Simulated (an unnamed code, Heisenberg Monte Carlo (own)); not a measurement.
## From J_ij to an ordering temperature, by hand: Ba2CoWO6

The couplings of Ba2CoWO6 come from one DFT run. What ordering temperature do they give in mean field, and can the program's values be reproduced by hand?

Method: PBE with U = 3.5 eV on Co d; plane-wave spin-polarised DFT, collinear, default PAW files, exchange couplings from one run's states, in the unnamed code.

**Measured values to reproduce.**

“The X-ray photoemission and Co K -Edge X-ray absorption of Ba2CoWO6” (2019, arxiv:1907.00342) quotes from earlier work for Ba2CoWO6, cubic double perovskite (powder): ordering temperature (Neel temperature) 19 K [literature value quoted in the introduction, from other samples].

In doubt: couplings from runs with rigid moments are approximate, which bears on exchange couplings and what follows from them.

**1. The structure**

It takes space group Fm-3m (No. 225, cubic). Conventional cell: a = 8.108 Å, b = 8.108 Å, c = 8.108 Å, α = 90.00°, β = 90.00°, γ = 90.00°. Ba has 12 O at 2.87 Å nearest. Co has 6 O at 2.13 Å nearest. Nearest to W lie 6 O at 1.93 Å. Nearest to O lie 1 W at 1.93 Å and 1 Co at 2.13 Å and 4 Ba at 2.87 Å. Farther neighbours and most contacts between anions are not listed.

**2. The couplings**

input.yaml reads:

```yaml
crystal:
  lattice:
    - [0.0, 4.053995, 4.053995]
    - [4.053995, 0.0, 4.053995]
    - [8.10799, 8.10799, 0.0]
  atoms:
    - { symbol: Ba, position: [0.25, 0.25, 0.125] }
    - { symbol: Ba, position: [0.25, 0.25, 0.625] }
    - { symbol: Ba, position: [0.75, 0.75, 0.375] }
    - { symbol: Ba, position: [0.75, 0.75, 0.875] }
    - { symbol: Co, position: [0.0, 0.0, 0.0], spin: 2.6 }
    - { symbol: Co, position: [0.0, 0.0, 0.5], spin: -2.6 }
    - { symbol: W, position: [0.5, 0.5, 0.25] }
    - { symbol: W, position: [0.5, 0.5, 0.75] }
    - { symbol: O, position: [0.7375, 0.2625, 0.13125] }
    - { symbol: O, position: [0.7375, 0.2625, 0.63125] }
    - { symbol: O, position: [0.2625, 0.7375, 0.13125] }
    - { symbol: O, position: [0.2625, 0.7375, 0.63125] }
    - { symbol: O, position: [0.2625, 0.7375, 0.36875] }
    - { symbol: O, position: [0.2625, 0.7375, 0.86875] }
    - { symbol: O, position: [0.7375, 0.2625, 0.36875] }
    - { symbol: O, position: [0.7375, 0.2625, 0.86875] }
    - { symbol: O, position: [0.2625, 0.2625, 0.36875] }
    - { symbol: O, position: [0.2625, 0.2625, 0.86875] }
    - { symbol: O, position: [0.7375, 0.7375, 0.13125] }
    - { symbol: O, position: [0.7375, 0.7375, 0.63125] }
magnetization:
  spin_polarized: true
kpoints:
  mp_grid: { grid: [6, 6, 3] }
  band_path:
    path:
      - [0.0, 0.0, 0.0]
      - [0.0, 0.0, -0.5]
      - [0.3125, 0.625, 0.125]
      - [0.3125, 0.6875, 0.5]
      - [0.5, 0.5, 0.5]
      - [0.0, 0.0, 0.0]
      - [0.34375, 0.6875, 0.6875]
    npoints: 11
hamiltonian:
  xc: pbe
  hubbard:
    sites: [{ species: Co, l: d, u_eff: 3.5, starting_ns: occupation_matrices }]
scf:
  occupations: { method: fermi_dirac, width: 0.05 }
  lower_state_search: "off"
output:
  write_bands: true
  eigenstates:
    nscf_kmesh: { grid: [6, 6, 3] }
    top_band: c130
    exchange_couplings: { magnetic: [{ species: Co }], moments: rigid }
checkpoint:
  read: ground.run
```

Command:

```
dft run input.yaml --threads 4 --pin off --max-ram 15360MiB --backend cpu --events-out ev --progress --plain --runs-dir out
```

Numbers of over 12 decimals in the logs are rounded to 6 here.

Log:

```text
[...]
k-point 1 ↑: bands = [... 83 lower, 10.3364, 10.3532, 10.5185, 10.5531, 13.2329, 14.0268, 14.0700, 14.0757, ... 19 higher]
  k-point 2 ↑: bands = [... 83 lower, 10.3358, 10.3478, 10.4552, 10.5297, 13.3115, 13.9652, 14.0692, 14.0932, ... 19 higher]
  k-point 55 ↓: bands = [... 83 lower, 10.2939, 10.3532, 10.3847, 10.6714, 13.5153, 13.9120, 14.1798, 14.2092, ... 19 higher]
Occupation matrices written to <dir>
[key lines of the parts left out:]
SCF converged after 14 iterations
Magnetization: 0.0000 μB (87.0000 up, 87.0000 down)
Free energy (F): -61644.195414 eV
Fermi energy:    12.003060 eV
```

The job ended after 5.7 min (4 threads of Arm Neoverse V1, shared host; peak memory 4.6 GiB).

This run about the antiferromagnetic state, at rigid moments, gave the couplings below. The convention is E = −Σ J_ij e_i·e_j over ordered pairs of unit vectors, so every pair counts twice and J > 0 favours parallel moments. The Co atoms that carry the moments see the same couplings, so one of them stands for all; s is +1 for neighbours whose moment is parallel in this state and −1 for opposed ones.

| distance (Å) | neighbours z | s | J (meV) |
| --- | --- | --- | --- |
| 5.73 | 4 | +1 | -0.0294 |
| 5.73 | 2 | +1 | -0.0551 |
| 5.73 | 4 | -1 | -0.0544 |
| 5.73 | 2 | -1 | -0.0286 |
| 8.11 | 6 | -1 | -0.917 |

Shells beyond 8.11 Å are left out: from this cut on the running sum stays, over the next shells, within 2.5 % of the sum out to 9.9 Å, so closeness to the program's value is partly built in; the exercise shows the formula.

**3. Mean-field temperature**

In mean field each spin sees h = 2 J₀ m along its own direction, with J₀ = Σ z s J (the 2 comes from counting each pair twice). For classical unit spins m = coth x − 1/x with x = h/k_BT, which is x/3 for small x, so order sets in at k_BT = 2 J₀/3.

| distance (Å) | z × s × J | term (meV) | running J₀ (meV) | 2 J₀/3k_B (K) |
| --- | --- | --- | --- | --- |
| 5.73 | 4 × (+1) × (-0.0294) | -0.118 | -0.118 | -0.910 |
| 5.73 | 2 × (+1) × (-0.0551) | -0.110 | -0.228 | -1.76 |
| 5.73 | 4 × (-1) × (-0.0544) | 0.218 | -0.0102 | -0.0789 |
| 5.73 | 2 × (-1) × (-0.0286) | 0.0572 | 0.0470 | 0.364 |
| 8.11 | 6 × (-1) × (-0.917) | 5.50 | 5.55 | 42.9 |

With k_B = 0.08617 meV/K: T = 2 × 5.549 / (3 × 0.08617) = 42.9 K. The program, summing all shells, gives 42.9 K.

**4. A check against total energies**

The energy of a collinear order is −Σ z s J a spin, with the signs s of that order. Summed by program over every pair out to 9.9 Å, against the free energies of self-consistent runs at a smearing of 0.05 eV (meV a magnetic atom, above «antiferro q=(0,0,1/2) +−»; q in fractions of the reciprocal vectors of the smallest cell):

| typed order | from the couplings | self-consistent | largest moment (μB) |
| --- | --- | --- | --- |
| antiferro q=(0,1/2,1/2) +− | 10.9 | 10.4 | 2.60 |
| ferro + | 11.6 | 10.4 | 2.60 |

**5. Results**

| Item | Value |
| --- | --- |
| J₀ from the table | 5.55 meV |
| mean-field temperature by hand | 42.9 K |
| mean-field temperature of the program | 42.9 K |

In words: The table gives J₀ = 5.55 meV and a mean-field temperature of 42.9 K, 0.15 % from the program's value. Summed by distance, the neighbours at 8.11 Å support the order most, with 5.50 meV. The couplings miss the energies of the other orders by up to 11 %; leaving out the last 1 Å of pairs moves the sums by under 0.01 meV. Monte Carlo (own code) at these settings puts a heat-capacity peak at 29.5 K, with an order of 0.23 along this pattern at the lowest temperature, so the peak need not be this order's. Mean field leaves out fluctuations and overshoots; the program gave no Tyablikov temperature for this state. Possible causes of the miss against experiment: mean field itself overshoots; the U used is a customary value; rigid moments can miss the size of the couplings.

Caveats: The temperatures are classical; the common factor (S+1)/S = 1.7 would raise each of them and widen every miss. This exercise is set only for crystals whose listed pairs give the program's mean-field value within 4 %, so that agreement is no test of the method. Temperatures are for classical spins of fixed length. Couplings at rigid moments can miss size and sign. The cell is a database entry; whether it is the phase that this substance takes at low temperature was not checked, so the results belong to this structure alone. The program's own search for lower states was off in the run that this rests on.

Calculation against experiment:

| quantity | measured | mean field, by hand |
| --- | --- | --- |
| ordering temperature (K) | 19 | 42.9 (+126.0 %) |

Measured values from arxiv:1907.00342 (2019).

Verdict: The ordering temperature is off by +126.0 %. Mean-field temperatures run high for given couplings and spin length. No cell relaxation is part of this session.

[Logs and program files are shortened in this print: banners, set-up blocks, solver, clock and traceback lines can be left out without a mark of their own.]

[Logs are printed without paths, hosts, clocks, repeated set-up lines and the standing remarks that a program may print on its own settings, such as how far it seeks lower states.]

[Hosts, paths, dates, database ids (printed as entryN), source tags and the programs' standing remarks are cut or masked in the printed files.]

[Where a cell is said to come from a database of computed structures, the database is the Materials Project.]
